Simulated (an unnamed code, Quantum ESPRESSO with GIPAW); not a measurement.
# KHCO3 (Kalicinite): NMR parameters from first principles, part 2 of 2

Aim: the magnetic shielding tensor of every site in KHCO3 (Kalicinite) and the field gradients at its nuclei.

**The experiment to be reproduced.** 13C isotropic shift 161.4 ppm, in “Capturing carbon dioxide from air with charged-sorbents” (2024; PMC11186774). Shifts are on the scales named with the reference lines below.

Quantum ESPRESSO with GIPAW; PBEsol.

So far. Step 3 (GIPAW: job nmr): In this run the largest span is that of O(3) (site symmetry 1), with principal values -65.7, 13.5 and 205.7 ppm. On O(2) the middle shielded direction lies along its short bond to C.

## (4) Electric field gradients

Level of this step: DFT, PBEsol, plane-wave PAW, default files, scalar-relativistic, field gradients (unnamed code).

2H, 17O and 39K have a quadrupole moment, which couples to the field gradient and broadens the lines. The gradient is a property of the ground-state density and needs no response; it is taken from a second code that counts the whole PAW charge. C_Q = eQV_zz/h, with Q = 0.00285783 barn for 2H, -0.02558 barn for 17O, 0.0603 barn for 39K.

This step: DFT, PBEsol, plane-wave PAW, default files (PAW set soft_2), scalar-relativistic, field gradients (unnamed code), on the same atoms.

Contents of input.yaml:

```yaml
crystal:
  lattice:
    - [3.7107, 0.0, 0.0]
    - [0.0, 5.6307, 0.0]
    - [-3.5997261311, 0.0, 14.7063508689]
  atoms:
    - { symbol: K, position: [0.0472431824, 0.4736772332, 0.6663503715] }
    - { symbol: K, position: [0.9527568176, 0.9736772332, 0.8336496285] }
    - { symbol: K, position: [0.9527568176, 0.5263227668, 0.3336496285] }
    - { symbol: K, position: [0.0472431824, 0.0263227668, 0.1663503715] }
    - { symbol: O, position: [0.4376271977, 0.7785416665, 0.5755568845] }
    - { symbol: O, position: [0.5623728023, 0.2785416665, 0.9244431155] }
    - { symbol: O, position: [0.5623728023, 0.2214583335, 0.4244431155] }
    - { symbol: O, position: [0.4376271977, 0.7214583335, 0.0755568845] }
    - { symbol: O, position: [0.4442202469, 0.179978424, 0.5805519695] }
    - { symbol: O, position: [0.5557797531, 0.679978424, 0.9194480305] }
    - { symbol: O, position: [0.5557797531, 0.820021576, 0.4194480305] }
    - { symbol: O, position: [0.4442202469, 0.320021576, 0.0805519695] }
    - { symbol: O, position: [0.2973954738, 0.9659663113, 0.6924794387] }
    - { symbol: O, position: [0.7026045262, 0.4659663113, 0.8075205613] }
    - { symbol: O, position: [0.7026045262, 0.0340336887, 0.3075205613] }
    - { symbol: O, position: [0.2973954738, 0.5340336887, 0.1924794387] }
    - { symbol: C, position: [0.3909350912, 0.9825566142, 0.6179445364] }
    - { symbol: C, position: [0.6090649088, 0.4825566142, 0.8820554636] }
    - { symbol: C, position: [0.6090649088, 0.0174433858, 0.3820554636] }
    - { symbol: C, position: [0.3909350912, 0.5174433858, 0.1179445364] }
    - { symbol: H, position: [0.4895608434, 0.8104543626, 0.5107668715] }
    - { symbol: H, position: [0.5104391566, 0.3104543626, 0.9892331285] }
    - { symbol: H, position: [0.5104391566, 0.1895456374, 0.4892331285] }
    - { symbol: H, position: [0.4895608434, 0.6895456374, 0.0107668715] }
kpoints:
  mp_grid: { grid: [5, 3, 2] }
scf:
  occupations: { method: fixed }
hamiltonian:
  xc: pbesol
  pseudopotentials: { kind: paw, frozen_core: stored }
output:
  forces: false
  stress: false
  efg:
    quadrupole_moments_barn: { K: 0.0603, O: -0.02558, H: 0.00285783 }
```

Command:

```sh
dft run input.yaml --threads 4 --pin off --max-ram 16384MiB --backend cpu --events-out ev --progress --plain --runs-dir out
```

What it wrote:

```text
[... set-up, SCF cycles and energies left out ...]
--- PAW observables at the nuclei: V_zz in 10²¹ V/m², potentials from the cell's mean, atoms counted from 1 ---
  atom   1  K  V_zz =    +0.826076   η = 0.3502   by run symmetry: allowed   C_q = +1.2045 MHz
  atom   2  K  V_zz =    +0.826076   η = 0.3502   by run symmetry: allowed   C_q = +1.2045 MHz
  atom   3  K  V_zz =    +0.826076   η = 0.3502   by run symmetry: allowed   C_q = +1.2045 MHz
  atom   4  K  V_zz =    +0.826076   η = 0.3502   by run symmetry: allowed   C_q = +1.2045 MHz
  atom   5  O  V_zz =   +12.791120   η = 0.3302   by run symmetry: allowed   C_q = -7.9116 MHz
  atom   6  O  V_zz =   +12.791120   η = 0.3302   by run symmetry: allowed   C_q = -7.9116 MHz
  atom   7  O  V_zz =   +12.791120   η = 0.3302   by run symmetry: allowed   C_q = -7.9116 MHz
  atom   8  O  V_zz =   +12.791120   η = 0.3302   by run symmetry: allowed   C_q = -7.9116 MHz
  atom   9  O  V_zz =   +11.773593   η = 0.7226   by run symmetry: allowed   C_q = -7.2822 MHz
  atom  10  O  V_zz =   +11.773593   η = 0.7226   by run symmetry: allowed   C_q = -7.2822 MHz
  atom  11  O  V_zz =   +11.773593   η = 0.7226   by run symmetry: allowed   C_q = -7.2822 MHz
  atom  12  O  V_zz =   +11.773593   η = 0.7226   by run symmetry: allowed   C_q = -7.2822 MHz
  atom  13  O  V_zz =   -12.530156   η = 0.7738   by run symmetry: allowed   C_q = +7.7502 MHz
  atom  14  O  V_zz =   -12.530156   η = 0.7738   by run symmetry: allowed   C_q = +7.7502 MHz
  atom  15  O  V_zz =   -12.530156   η = 0.7738   by run symmetry: allowed   C_q = +7.7502 MHz
  atom  16  O  V_zz =   -12.530156   η = 0.7738   by run symmetry: allowed   C_q = +7.7502 MHz
  atom  17  C  V_zz =    +2.242144   η = 0.7982   by run symmetry: allowed
  atom  18  C  V_zz =    +2.242144   η = 0.7982   by run symmetry: allowed
  atom  19  C  V_zz =    +2.242144   η = 0.7982   by run symmetry: allowed
  atom  20  C  V_zz =    +2.242144   η = 0.7982   by run symmetry: allowed
  atom  21  H  V_zz =    +1.446207   η = 0.2657   by run symmetry: allowed   C_q = +0.0999 MHz
  atom  22  H  V_zz =    +1.446207   η = 0.2657   by run symmetry: allowed   C_q = +0.0999 MHz
  atom  23  H  V_zz =    +1.446207   η = 0.2657   by run symmetry: allowed   C_q = +0.0999 MHz
  atom  24  H  V_zz =    +1.446207   η = 0.2657   by run symmetry: allowed   C_q = +0.0999 MHz
[the lines on potentials at the nuclei are left out]
```

The job ended after 4.9 s (4 threads of Arm Neoverse V1, shared host; peak memory 0.94 GiB; 19 s of CPU time).

Among nuclei of half-integer spin the second-order effect is largest for 17O on O(3) (spin 5/2, C_Q 7.75 MHz): at 9.4 T it moves the centre of gravity of the MAS line by -147 ppm from δ_iso, and by a quarter of that at twice the field, by δ_Q = −(3/40)(C_Q/ν0)²(1 + η²/3)[I(I+1) − 3/4]/[I²(2I−1)²] × 10⁶ ppm with ν0 = 54.3 MHz.

## (5) From shieldings to shifts

A shielding is counted from the bare nucleus and a shift from a reference compound, with the opposite sign. A fitted line does better than one reference, as its slope takes up part of the functional's error. For ¹H and ⁷Li, with little paramagnetic shielding, slope and scatter come mostly from geometry, vibration and the shape term.

Shifts follow from reference lines fitted to measured solids with this functional and these files. 13C: δ = (162.2 − σ), zero at TMS, fitted to 5 measured values, from C, Li2CO3, MgCO3, Na2CO3 and SiC, with a scatter of 0.85 ppm r.m.s. (this compound left out), on σ without the shape term; 1H: δ = (29.71 − σ) / 1.204, zero at TMS, fitted to 11 measured values, from Ca(BH4)2, Ca(OH)2, CsH2PO4, LiBH4, LiH, MgH2, NaH, NaOH and NH4H2PO4, with a scatter of 0.61 ppm r.m.s., with σ taken with the shape term of a sphere (7.5 ppm here). Kinds of site that fitted badly were split off after the misses were seen, so the scatter is that of the points kept.

Covalently bonded atoms count as neighbours within 1.18 times the sum of their radii. Otherwise a cation's neighbours lie within 1.2 times its shortest bond (1.3 for large cations, each anion's radius taken off where they differ), and an anion's are the cations that count it.

| site | atom no. | atoms in cell | surroundings | bonds (Å) | δ_iso (ppm) | C_Q (MHz) | η_Q |
| --- | --- | --- | --- | --- | --- | --- | --- |
| K | 1 | 4 | KO8 | 2.74 to 3.00 | - | 1.20 | 0.35 |
| O(1) | 5 | 4 | hydroxyl; 4 neighbours | 1.06 to 2.91 | - | -7.91 | 0.33 |
| O(2) | 9 | 4 | bound to CK2 | 1.28 to 2.84 | - | -7.28 | 0.72 |
| O(3) | 13 | 4 | bound to CK4 | 1.26 to 3.00 | - | 7.75 | 0.77 |
| C | 17 | 4 | CO3 | 1.26 to 1.35 | 162.6 | - | - |
| H | 21 | 4 | bound to O, H bond to O at 1.46 Å | 1.059 | 12.98 | 0.100 | 0.27 |

By surroundings the O shieldings are 5-coordinate: 51.2; 3-coordinate: 55.7; hydroxyl: 97.7 ppm.

Simulated spectrum: 13C static powder, 16.4 T (175.6 MHz), lines broadened by 2.0 ppm; rigid lattice, with dipolar and J couplings left out.

δ (ppm), intensity and a bar:
```
    234.6       0.00 
    230.6       0.00 
    226.7       0.00 
    222.8       0.08 ##
    219.2       0.25 #######
    215.2       0.26 ########
    211.3       0.26 ########
    207.7       0.27 ########
    203.8       0.28 ########
    199.8       0.29 #########
    196.2       0.30 #########
    192.3       0.31 #########
    188.4       0.31 #########
    184.4       0.33 ##########
    180.8       0.34 ##########
    176.9       0.35 ###########
    173.0       0.38 ###########
    169.3       0.39 ############
    165.4       0.42 #############
    161.5       0.45 ##############
    157.9       0.49 ###############
    153.9       0.55 #################
    150.0       0.65 ####################
    146.1       0.93 ############################
    145.2       1.00 ##############################
    142.4       0.77 #######################
    138.5       0.63 ###################
    134.6       0.56 #################
    131.0       0.51 ###############
    127.0       0.48 ##############
    123.1       0.44 #############
    119.5       0.10 ###
    115.6       0.01 
    111.6       0.00 
    108.0       0.00
```

Most prominent maxima (ppm: height): 145.2: 1.00.

Simulated spectrum: 1H MAS at 30 kHz, 16.4 T (698.3 MHz), lines broadened by 0.5 ppm; rigid lattice, with dipolar and J couplings left out. Its lines over 1.5 % of the strongest:

| δ (ppm) | area |
| --- | --- |
| 12.98 | 1.00 |

Simulated spectrum: 17O fast MAS, 16.4 T (94.7 MHz), central transition to second order, lines broadened by 2.2 ppm; the axis counts ppm from the isotropic position of O(1), as −Δσ; rigid lattice, with dipolar and J couplings and satellite transitions left out.

(offset (ppm), intensity): (60.6, 0.00), (55.0, 0.00), (49.3, 0.00), (43.7, 0.11), (38.4, 0.25), (32.8, 0.28), (27.2, 0.30), (21.9, 0.34), (16.3, 0.38), (10.7, 0.46), (5.4, 0.63), (1.5, 0.71), (-0.2, 0.66), (-5.9, 0.70), (-9.3, 1.00), (-11.5, 0.84), (-16.7, 0.51), (-22.4, 0.51), (-26.3, 0.61), (-28.0, 0.55), (-33.2, 0.44), (-38.9, 0.40), (-44.5, 0.34), (-49.7, 0.33), (-55.4, 0.30), (-59.7, 0.41), (-61.0, 0.36), (-66.7, 0.18), (-71.9, 0.14), (-77.5, 0.08), (-83.2, 0.03), (-88.4, 0.03), (-94.0, 0.03), (-99.7, 0.03), (-104.9, 0.03), (-110.5, 0.00), (-116.2, 0.00), (-121.4, 0.00)

Most prominent maxima (ppm: height): 1.5: 0.71, -9.3: 1.00, -26.3: 0.61, -59.7: 0.41.

## (6) Calculated and measured

| quantity | site | measured | calculated | difference |
| --- | --- | --- | --- | --- |
| 13C isotropic shift (ppm) | C | 161.4 | 162.6 | +1.2 |

## (7) Outcome

| Property | Result |
| --- | --- |
| 13C shift | 162.6 ppm |
| 1H shift | 12.98 ppm |
| 2H size of C_Q | 0.100 MHz |
| 17O shielding without shape term | 51.2, 55.7, 97.7 ppm |
| 17O size of C_Q | 7.75, 7.28, 7.91 MHz |
| 39K shielding without shape term | 1196.6 ppm |
| 39K size of C_Q | 1.20 MHz |

**Reading.** 13C has one site (CO3), with isotropic shift 162.6 ppm. 1H has one site (bound to O, H bond to O at 1.46 Å), with isotropic shift 12.98 ppm. Verdict on the shifts: 13C good, missed by 1.2 ppm at most, 1.4 times the scatter of its line. No sound run at another cutoff or mesh is at hand, so convergence rests on the f-sum rule and on experience with these files. Hydrogen's values are less sure: spans of ¹H carry errors of some ppm on PAW files, the bulk susceptibility matters on its narrow scale, and it is treated as a fixed classical nucleus at 0 K. In PBE checks against another PAW code, field gradients made this way came out (cores as stored) 4 to 9 % larger on O (three silicas and corundum) and 6 % smaller on Al (corundum alone). This build of gipaw.x prints that it is not audited and that its numbers are no references by themselves. It also reports spline_ps as false although the input sets it; why was not traced. The field gradients use PAW files made for PBE.

[Banner, clock, file and message-heading lines were taken out of the pw.x and gipaw.x logs.]

[Logs are printed without paths, hosts, clocks, repeated set-up lines and the standing remarks that a program may print on its own settings, such as how far it seeks lower states.]

[Hosts, paths, dates, database ids (printed as entryN), source tags and the programs' standing remarks are cut or masked in the printed files.]

[Where no reference line passes its bar on scatter, no shift is given, so a measured shift of this compound may stand uncompared.]

[This study's Quantum ESPRESSO runs used a patched development version (8.0dev).]
